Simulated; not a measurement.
# Si3N4 (P6_3/m): Zn_Si, q = −2

How does the lattice of Si3N4 (P6_3/m) respond to Zn_Si at charge −2, and which states lie at the filling edge? The model is a cell of 126 host atoms with 1 Si taken out and 1 Zn put in.

Calculated with an electronic-structure code; plane-wave PAW DFT, PBEsol; relaxation and single points of a defect supercell at fixed charge in a uniform background.

## (1) Set-up

The cell holds 126 atoms: 53 Si, 72 N and 1 Zn. Its edges and angles: a = 13.206 Å, b = 13.206 Å, c = 8.731 Å, α = 90.0°, β = 90.0°, γ = 120.0°. It derives from Si3N4 (space group P6_3/m). Nearest the centre at fractional (0.353, 0.473, 0.583): Zn44 at 0.00 Å, N62 at 1.73 Å, N113 at 1.74 Å, N71 at 1.74 Å, N67 at 1.74 Å, Si86 at 2.91 Å, Si2 at 2.91 Å, Si56 at 3.00 Å. The cell carries charge −2.

Screening for the image-charge correction: ε∞ = (4.29, 4.29, 4.37), ε0 = (8.29, 8.29, 8.25), from a response run on this crystal (DFPT, PBEsol) at that run's own cell.

The cell's shortest repeat is 8.7 Å.

## (2) Relaxing the atoms, PBEsol

Random displacements of about 0.05 Å break the site symmetry at the start, so that the relaxation can reach a distorted minimum if there is one. Forces are taken at one point at (¼, ¼, ¼). The cell holds 2 electrons more than the neutral one, with a uniform background that keeps it neutral on the whole.

File qm2.relax/input.yaml:

```yaml
crystal:
  lattice:
    - [11.43668588, 6.60297367, 0.0]
    - [-11.43668588, 6.60297367, 0.0]
    - [0.0, 0.0, 2.91025578]
  atoms:
    - { symbol: Si, position: [0.01950046, 0.80655545, 0.75] }
    - { symbol: Si, position: [0.3528338, 0.47322211, 0.75] }
    - { symbol: Si, position: [0.68616713, 0.13988878, 0.75] }
    - { symbol: Si, position: [0.21294502, 0.01950046, 0.25] }
    - { symbol: Si, position: [0.54627835, 0.68616713, 0.25] }
    - { symbol: Si, position: [0.87961168, 0.3528338, 0.25] }
    - { symbol: Si, position: [0.13988878, 0.45372165, 0.25] }
    - { symbol: Si, position: [0.47322211, 0.12038832, 0.25] }
    - { symbol: Si, position: [0.80655545, 0.78705498, 0.25] }
    - { symbol: Si, position: [0.19344455, 0.21294502, 0.75] }
    - { symbol: Si, position: [0.52677789, 0.87961168, 0.75] }
    - { symbol: Si, position: [0.86011122, 0.54627835, 0.75] }
    - { symbol: Si, position: [0.12038832, 0.6471662, 0.75] }
    - { symbol: Si, position: [0.45372165, 0.31383287, 0.75] }
    - { symbol: Si, position: [0.78705498, 0.98049954, 0.75] }
    - { symbol: Si, position: [0.31383287, 0.86011122, 0.25] }
    - { symbol: Si, position: [0.6471662, 0.52677789, 0.25] }
    - { symbol: Si, position: [0.98049954, 0.19344455, 0.25] }
    - { symbol: "N", position: [0.0, 0.66666667, 0.75] }
    - { symbol: "N", position: [0.33333333, 0.33333333, 0.75] }
    - { symbol: "N", position: [0.66666667, 0.0, 0.75] }
    - { symbol: "N", position: [0.0, 0.33333333, 0.25] }
    - { symbol: "N", position: [0.33333333, 0.0, 0.25] }
    - { symbol: "N", position: [0.66666667, 0.66666667, 0.25] }
    - { symbol: "N", position: [0.21345843, 0.45653274, 0.75] }
    - { symbol: "N", position: [0.54679176, 0.12319941, 0.75] }
    - { symbol: "N", position: [0.8801251, 0.78986608, 0.75] }
    - { symbol: "N", position: [0.09025902, 0.8801251, 0.25] }
    - { symbol: "N", position: [0.42359235, 0.54679176, 0.25] }
    - { symbol: "N", position: [0.75692569, 0.21345843, 0.25] }
    - { symbol: "N", position: [0.12319941, 0.57640765, 0.25] }
    - { symbol: "N", position: [0.45653274, 0.24307431, 0.25] }
    - { symbol: "N", position: [0.78986608, 0.90974098, 0.25] }
    - { symbol: "N", position: [0.21013392, 0.09025902, 0.75] }
    - { symbol: "N", position: [0.54346726, 0.75692569, 0.75] }
    - { symbol: "N", position: [0.87680059, 0.42359235, 0.75] }
    - { symbol: "N", position: [0.1198749, 0.21013392, 0.25] }
    - { symbol: "N", position: [0.45320824, 0.87680059, 0.25] }
    - { symbol: "N", position: [0.78654157, 0.54346726, 0.25] }
    - { symbol: "N", position: [0.24307431, 0.78654157, 0.75] }
    - { symbol: "N", position: [0.57640765, 0.45320824, 0.75] }
    - { symbol: "N", position: [0.90974098, 0.1198749, 0.75] }
  supercell: [1, 1, 3]
  defects: [{ substitution: { at: 43, symbol: Zn } }]
total_charge: -2
basis:
  ecutwfc: 420
  xc_grid: 2
hamiltonian:
  xc: pbesol
  pseudopotentials: { kind: paw, paw: { folder: soft_1 }, xc_functional: pbe }
kpoints:
  mp_grid: { grid: [1, 1, 1], shift: [0.25, 0.25, 0.25] }
scf:
  occupations: { method: fixed }
  max_iter: 100
output:
  forces: true
  charged_corrections: { epsilon: [4.29, 4.29, 4.37], static_epsilon: [8.29, 8.29, 8.25] }
relax:
  f_tol: 0.02
  max_steps: 80
  random_displacement: { amplitude: 0.05, seed: 6179 }
checkpoint:
  write: "../qm2.relax.run"
  compress: false
  write_wavefunctions: true
  write_every: 100000
```

Command:

```sh
$ dft run input.yaml --threads 4 --pin off --max-ram 15073MiB --backend cpu --events-out ev --progress --plain --runs-dir out
```

Numbers of over 12 decimals in the logs are rounded to 6 here.

What it wrote:

```text
[... repeated set-up lines and file paths are left out, and long positions are rounded to six places ...]
Engine: dft, aarch64-unknown-linux-gnu
Pseudopotentials: kind: paw
Pseudopotential: Si, paw, valence charge 4, recommended cutoff 420 eV (normal), soft_1/Si.paw
Pseudopotential: N, paw, valence charge 5, recommended cutoff 420 eV (normal), soft_1/N.paw
Pseudopotential: Zn, paw, valence charge 12, recommended cutoff 420 eV (normal), soft_1/Zn.paw
Functional definition: PBEsol
  exchange = pbesol_x
  correlation = pbesol_c
Crystal: 126 atoms, lattice volume = 1318.628 Å³
Basis set: ecut = 420 eV, 25805 PW (Γ), exchange–correlation on 180×180×120 points (8 copies of the dense FFT grid, shifted against one another)
Bands: 419, of which v1, the nominal top of the filled ones, is band 293 counted from 1 (292 counted from 0)
Symmetry: 1 space group operations
k-points: 1
Non-local potential: Si, projectors of the file, l = 0: 2, l = 1: 2, l = 2: 1
Non-local potential: N, projectors of the file, l = 0: 2, l = 1: 2, l = 2: 1
Non-local potential: Zn, projectors of the file, l = 0: 2, l = 1: 2, l = 2: 3, l = 3: 1
PAW form: soft (Blöchl's): semilocal exchange-correlation on the pseudo side does not see the compensation charge
PAW frozen core: Si, regenerated for the run's functional, and the local potential with it (the file was generated under x = pbe(κ = 0.804, μ = 0.219515), c = pbe(β = 0.066725))
PAW frozen core: N, regenerated for the run's functional, and the local potential with it (the file was generated under x = pbe(κ = 0.804, μ = 0.219515), c = pbe(β = 0.066725))
PAW frozen core: Zn, regenerated for the run's functional, and the local potential with it (the file was generated under x = pbe(κ = 0.804, μ = 0.219515), c = pbe(β = 0.066725))
PAW one-centre angular grid: Si, 110 points (default); XC on 64 Gauss nodes
PAW one-centre angular grid: N, 110 points (default); XC on 64 Gauss nodes
PAW one-centre angular grid: Zn, 590 points (default); XC on 64 Gauss nodes
Initial density: superposition of atomic densities (chi_scale 0.1, normalization cell, long waves kept (reshape's long-wave potential 0.29 eV rms))
Initial wavefunctions: pseudopotential atomic-orbital guess
Functional: x = pbesol(κ = 0.804, μ = 0.123457), c = pbesol(β = 0.046)
SCF iter   1: F=—  HF=-63688.493928 eV  |F-HF|=—  |Δ(HF+E_count)|=         —  Δρ=1.45e-1  dr2=3.01e2  ethr=3.10e-3  ⟨swp⟩=7.0  Hψ=1672  notcnv=0  defer=119
preconditioner: auto → Resta (q_TF=auto, 2.383 Å⁻¹)  ε∞=3.6  [insulator: Δε(μ)=6.317 eV  Ē_g=15.358 eV  n_scr=282 (ndim 8)  ℏωp=24.8 eV  f_vac=0.011  ε∞_Penn≈3.6]
SCF iter   2: F=—  HF=-63598.502232 eV  |F-HF|=—  |Δ(HF+E_count)|=    9.00e1  Δρ=4.83e-2  dr2=1.89e1  ethr=3.10e-3  ⟨swp⟩=4.0  Hψ=953  notcnv=0  defer=124
SCF iter   3: F=—  HF=-63594.761392 eV  |F-HF|=—  |Δ(HF+E_count)|=    3.74e0  Δρ=2.37e-2  dr2=4.43e0  ethr=3.10e-3  ⟨swp⟩=2.0  Hψ=431  notcnv=0  defer=124
SCF iter   4: F=—  HF=-63594.601109 eV  |F-HF|=—  |Δ(HF+E_count)|=   1.60e-1  Δρ=1.55e-2  dr2=1.88e0  ethr=7.57e-4  ⟨swp⟩=4.0  Hψ=603  notcnv=0  defer=124
SCF iter   5: F=—  HF=-63594.042905 eV  |F-HF|=—  |Δ(HF+E_count)|=   5.58e-1  Δρ=2.10e-3  dr2=6.10e-2  ethr=3.20e-4  ⟨swp⟩=2.0  Hψ=651  notcnv=0  defer=124
SCF iter   6: F=—  HF=-63594.072952 eV  |F-HF|=—  |Δ(HF+E_count)|=   3.00e-2  Δρ=1.57e-3  dr2=2.60e-2  ethr=1.04e-5  ⟨swp⟩=4.0  Hψ=739  notcnv=0  defer=124
SCF iter   7: F=—  HF=-63594.072092 eV  |F-HF|=—  |Δ(HF+E_count)|=   8.60e-4  Δρ=3.84e-4  dr2=2.67e-3  ethr=4.43e-6  ⟨swp⟩=2.0  Hψ=524  notcnv=0  defer=124
SCF iter   8: F=—  HF=-63594.073680 eV  |F-HF|=—  |Δ(HF+E_count)|=   1.59e-3  Δρ=1.75e-4  dr2=4.43e-4  ethr=4.56e-7  ⟨swp⟩=3.0  Hψ=524  notcnv=0  defer=124
SCF iter   9: F=—  HF=-63594.074200 eV  |F-HF|=—  |Δ(HF+E_count)|=   5.20e-4  Δρ=1.31e-4  dr2=1.70e-4  ethr=7.57e-8  ⟨swp⟩=2.0  Hψ=522  notcnv=0  defer=124
SCF iter  10: F=—  HF=-63594.074210 eV  |F-HF|=—  |Δ(HF+E_count)|=   9.98e-6  Δρ=4.68e-5  dr2=2.52e-5  ethr=2.90e-8  ⟨swp⟩=2.0  Hψ=522  notcnv=0  defer=124
SCF iter  11: F=-63594.074211 eV  HF=-63594.074210 eV  |F-HF|=2.56e-7  |Δ(HF+E_count)|=   7.37e-7  Δρ=8.95e-6  dr2=8.40e-7  ethr=1.71e-9  ⟨swp⟩=5.0  Hψ=1358  notcnv=0
SCF 1 converged in 11 iterations: F = -63594.074211 eV  dr2 = 8.40e-7
  greatest PAW one-centre occupation: 0.986 electrons in one spin orbital (limit 2), on the Zn atom at site 43 (counted from 0), in its partial waves of l = 2
relax step   1: F+E_penalty+E_count = -63594.07421069 eV  Δ(F+E_penalty+E_count) = +0.000e0 eV  max|allowed force component| = 5.989e0 eV/Å  Δτ_max = 0.0000 Å  (11 SCF iters, dr2 threshold 1.00e-5 eV, accepted)
[... the SCF cycles and remarks between the steps are left out from here to the last step ...]
relax step   2: F+E_penalty+E_count = -63598.74538449 eV  Δ(F+E_penalty+E_count) = -4.671e0 eV  max|allowed force component| = 3.138e0 eV/Å  Δτ_max = 0.0864 Å  (6 SCF iters, dr2 threshold 1.00e-4 eV, accepted)
relax step   3: F+E_penalty+E_count = -63600.95159989 eV  Δ(F+E_penalty+E_count) = -2.206e0 eV  max|allowed force component| = 5.868e-1 eV/Å  Δτ_max = 0.1166 Å  (6 SCF iters, dr2 threshold 1.00e-4 eV, accepted)
relax step   4: F+E_penalty+E_count = -63601.02438467 eV  Δ(F+E_penalty+E_count) = -7.278e-2 eV  max|allowed force component| = 4.217e-1 eV/Å  Δτ_max = 0.1038 Å  (6 SCF iters, dr2 threshold 2.15e-5 eV, accepted)
relax step   5: F+E_penalty+E_count = -63601.07475972 eV  Δ(F+E_penalty+E_count) = -5.038e-2 eV  max|allowed force component| = 1.220e-1 eV/Å  Δτ_max = 0.0646 Å  (6 SCF iters, dr2 threshold 1.11e-5 eV, accepted)
relax step   6: F+E_penalty+E_count = -63601.07889789 eV  Δ(F+E_penalty+E_count) = -4.138e-3 eV  max|allowed force component| = 1.933e-2 eV/Å  Δτ_max = 0.0163 Å  (6 SCF iters, dr2 threshold 1.25e-6 eV, accepted)
iter 1 solved again at ethr=3.90e-11 eV; its pass at ethr=3.10e-3 eV (dr2=2.28e-7 eV) is discarded
SCF iter   1: F=—  HF=-63601.079142 eV  |F-HF|=—  |Δ(HF+E_count)|=         —  Δρ=4.29e-6  dr2=2.29e-7  ethr=3.90e-11  ⟨swp⟩=1.0  Hψ=935  notcnv=0  defer=122
SCF iter   2: F=—  HF=-63601.078898 eV  |F-HF|=—  |Δ(HF+E_count)|=   2.44e-4  Δρ=2.56e-6  dr2=9.55e-8  ethr=1.71e-11  ⟨swp⟩=3.0  Hψ=1415  notcnv=0
SCF iter   3: F=-63601.078898 eV  HF=-63601.078898 eV  |F-HF|=1.11e-9  |Δ(HF+E_count)|=   1.07e-7  Δρ=1.51e-6  dr2=2.68e-8  ethr=1.63e-11  ⟨swp⟩=2.0  Hψ=1237  notcnv=0
SCF 7 converged in 3 iterations: F = -63601.078898 eV  dr2 = 2.68e-8
relax step   7: F+E_penalty+E_count = -63601.07889793 eV  Δ(F+E_penalty+E_count) = -3.864e-8 eV  max|allowed force component| = 1.936e-2 eV/Å  Δτ_max = 0.0000 Å  (3 SCF iters, accepted)
NSCF: frozen V_eff on 1 k-points
the band table was solved once a step of the walk had ended and its energy, with any forces and stress, was formed, with the checks that follow a solve (2189 applications of the Hamiltonian). They found nothing against the state; [...]
SCF converged after 3 iterations
Free energy (F): -63601.078898 eV
Harris-Foulkes:  -63601.078898 eV  (|F-HF|=1.11e-9)
Internal energy: -63601.078898 eV  (E = F + TS)
E sigma→0 (E₀):  -63601.078898 eV
Fermi energy:    8.443632 eV
--- Per-component energies (eV) ---
  E_band       = 542.781768
  E_kinetic    = 12098.843200
  E_local      = -20666.768547  (includes V_loc(G=0)·N_el)
  E_nonlocal   = 4483.190252
  E_hartree    = 7406.785527
  E_xc         = -7419.269953
  E_vxc        = -8165.337360  (∫ρ·V_xc dr)
  E_paw        = -37161.461164  (= ΣΔE_a)
  E_vpaw       = -2020.767400  (= ΣTr[D̂ρ^β])
  E_aug_tail   = 0.064463  (compensation charges beyond the density's cutoff)
  E_ewald      = -22346.955864
  E_core_change = 4.493188  (= ΣΔE_core)
  E_smearing   = -0.000000  (= −TS)
  E_closure    = 0.000000  (closes the sum)
  E_deformation_potential = -32.531312  (in the stress; not in F)
  Σ components = -63601.078898   (vs F -63601.078898, Δ=0.00e0)
--- Forces (eV/Å), atoms counted from 1 ---
  atom   1  Si    -0.00221963    -0.00327156     0.00612064
  atom   2  Si    -0.00361208     0.00549369    -0.01161136
  [... 41 atoms left out ...]
  atom  44  Zn     0.00506819     0.01936209    -0.00394703
  [... 7 atoms left out ...]
  atom  52  Si    -0.01029370    -0.00531753     0.00119051
  [... 3 atoms left out ...]
  atom  56  Si     0.00673295    -0.00012888     0.00189475
  [... 5 atoms left out ...]
  atom  62  N     -0.00849115     0.01646236    -0.00318285
  [... 4 atoms left out ...]
  atom  67  N      0.01450207    -0.00459181     0.00168964
  [... 3 atoms left out ...]
  atom  71  N     -0.00088832    -0.00690816    -0.00373128
  [... 14 atoms left out ...]
  atom  86  Si    -0.00372476    -0.00277064     0.00449268
  [... 2 atoms left out ...]
  atom  89  Si    -0.00558732     0.00552300    -0.00539223
  [... 23 atoms left out ...]
  atom 113  N      0.00616968    -0.00780416     0.00988228
  [... 13 atoms left out ...]
  max |Σ_I F_I| component: 2.61e-5 eV/Å
--- Charged-cell corrections in eV (Makov–Payne, q = -2.000 e, ε = [8.290, 8.290, 8.250]) ---
  F (periodic)     = -63601.078898  (uncorrected; the corrections below are reported, never added to it)
  E_corr1          = +0.873158  (monopole, q²α_M/2ε̄L, of the cell on which ε is isotropic)
  F Makov-Payne    = -63600.205740  (F + E_corr1; no measured alignment; for a localised charge, not one spread in a band: unchecked)
  no potential alignment in this run, which stands beside a crystal: run the host's input off dft write-host-input, and read the two finished runs by dft place-levels (neither reads a slab, a wire or a sheet, whose cell leaves a vacuum)
--- Band table (eV) ---
  k-point 0: bands = ["-9.9300", "-9.8036", "-9.5879", "-9.2919", [... 411 left out ...] "17.1647", "17.2060", "17.2151", "17.2453"]
--- Relaxed structure (7 steps of the walk, 7 accepted, 0 SCFs on fresh bases) ---
  F+E_penalty+E_count = -63601.07889793 eV   max|allowed force component| = 1.936e-2 eV/Å
  atoms:
    - { symbol: Si, position: [0.019234, 0.806198, 0.249272] }
    - { symbol: Si, position: [0.353568, 0.475911, 0.251575] }
    [... 41 atoms left out ...]
    - { symbol: Zn, position: [0.356152, 0.474852, 0.583584] }
    [... 7 atoms left out ...]
    - { symbol: Si, position: [0.193469, 0.210500, 0.583559] }
    [... 3 atoms left out ...]
    - { symbol: Si, position: [0.452728, 0.311731, 0.583571] }
    [... 5 atoms left out ...]
    - { symbol: N, position: [0.330779, 0.318127, 0.583638] }
    [... 4 atoms left out ...]
    - { symbol: N, position: [0.200706, 0.453678, 0.583520] }
    [... 3 atoms left out ...]
    - { symbol: N, position: [0.433521, 0.553351, 0.399477] }
    [... 14 atoms left out ...]
    - { symbol: Si, position: [0.353552, 0.475931, 0.915630] }
    [... 2 atoms left out ...]
    - { symbol: Si, position: [0.547746, 0.687080, 0.752995] }
    [... 23 atoms left out ...]
    - { symbol: N, position: [0.433363, 0.553398, 0.767656] }
    [... 13 atoms left out ...]
```

The job ended after 3.7 min (4 threads of Arm Neoverse V1, shared host; peak memory 3.1 GiB).

Step by step:

```tsv
step	energy less that of the first step (eV)	largest force component (eV/Å)
1	0.0000	5.9890
2	-4.6712	3.1379
3	-6.8774	0.5868
4	-6.9502	0.4217
5	-7.0005	0.1220
6	-7.0047	0.0193
7	-7.0047	0.0194
```

The atoms that moved most (Å, from the sites as typed, ahead of the random displacement, the mean shift of all atoms taken out):

```tsv
atom	dx	dy	dz	length
N71	0.041	0.110	-0.152	0.192
N113	0.039	0.109	0.152	0.191
N62	0.147	-0.116	0.001	0.187
N67	-0.111	-0.102	0.000	0.151
N76	0.007	-0.109	0.000	0.109
N119	0.014	0.093	0.020	0.096
N35	0.014	0.092	-0.019	0.095
N64	-0.026	-0.034	-0.039	0.058
```

The largest force component ends at 0.0194 eV/Å, within the tolerance of 0.02 eV/Å. The energy fell by 7.00 eV, counted from the randomly displaced start.

Neighbours of Zn44 at the end:

```tsv
atom	distance (Å)
N113	1.908
N71	1.909
N62	1.924
N67	1.928
Si2	2.899
Si86	2.899
Si56	3.002
Si52	3.050
Si89	3.058
Si47	3.059
N83	3.085
Si91	3.106
Si49	3.106
```

(Part 1 of 2 ends here.)

[Logs are printed without paths, hosts, clocks, repeated set-up lines and the standing remarks that a program may print on its own settings, such as how far it seeks lower states.]

[Hosts, paths, dates, database ids (printed as entryN), source tags and the programs' standing remarks are cut or masked in the printed files.]

[A defect's name tells the site on which it was built; relaxed atoms can leave that site.]

[For some hosts the program warned that the k-mesh of the response run may be too coarse for force constants and the static dielectric constant; such warnings are not shown here.]
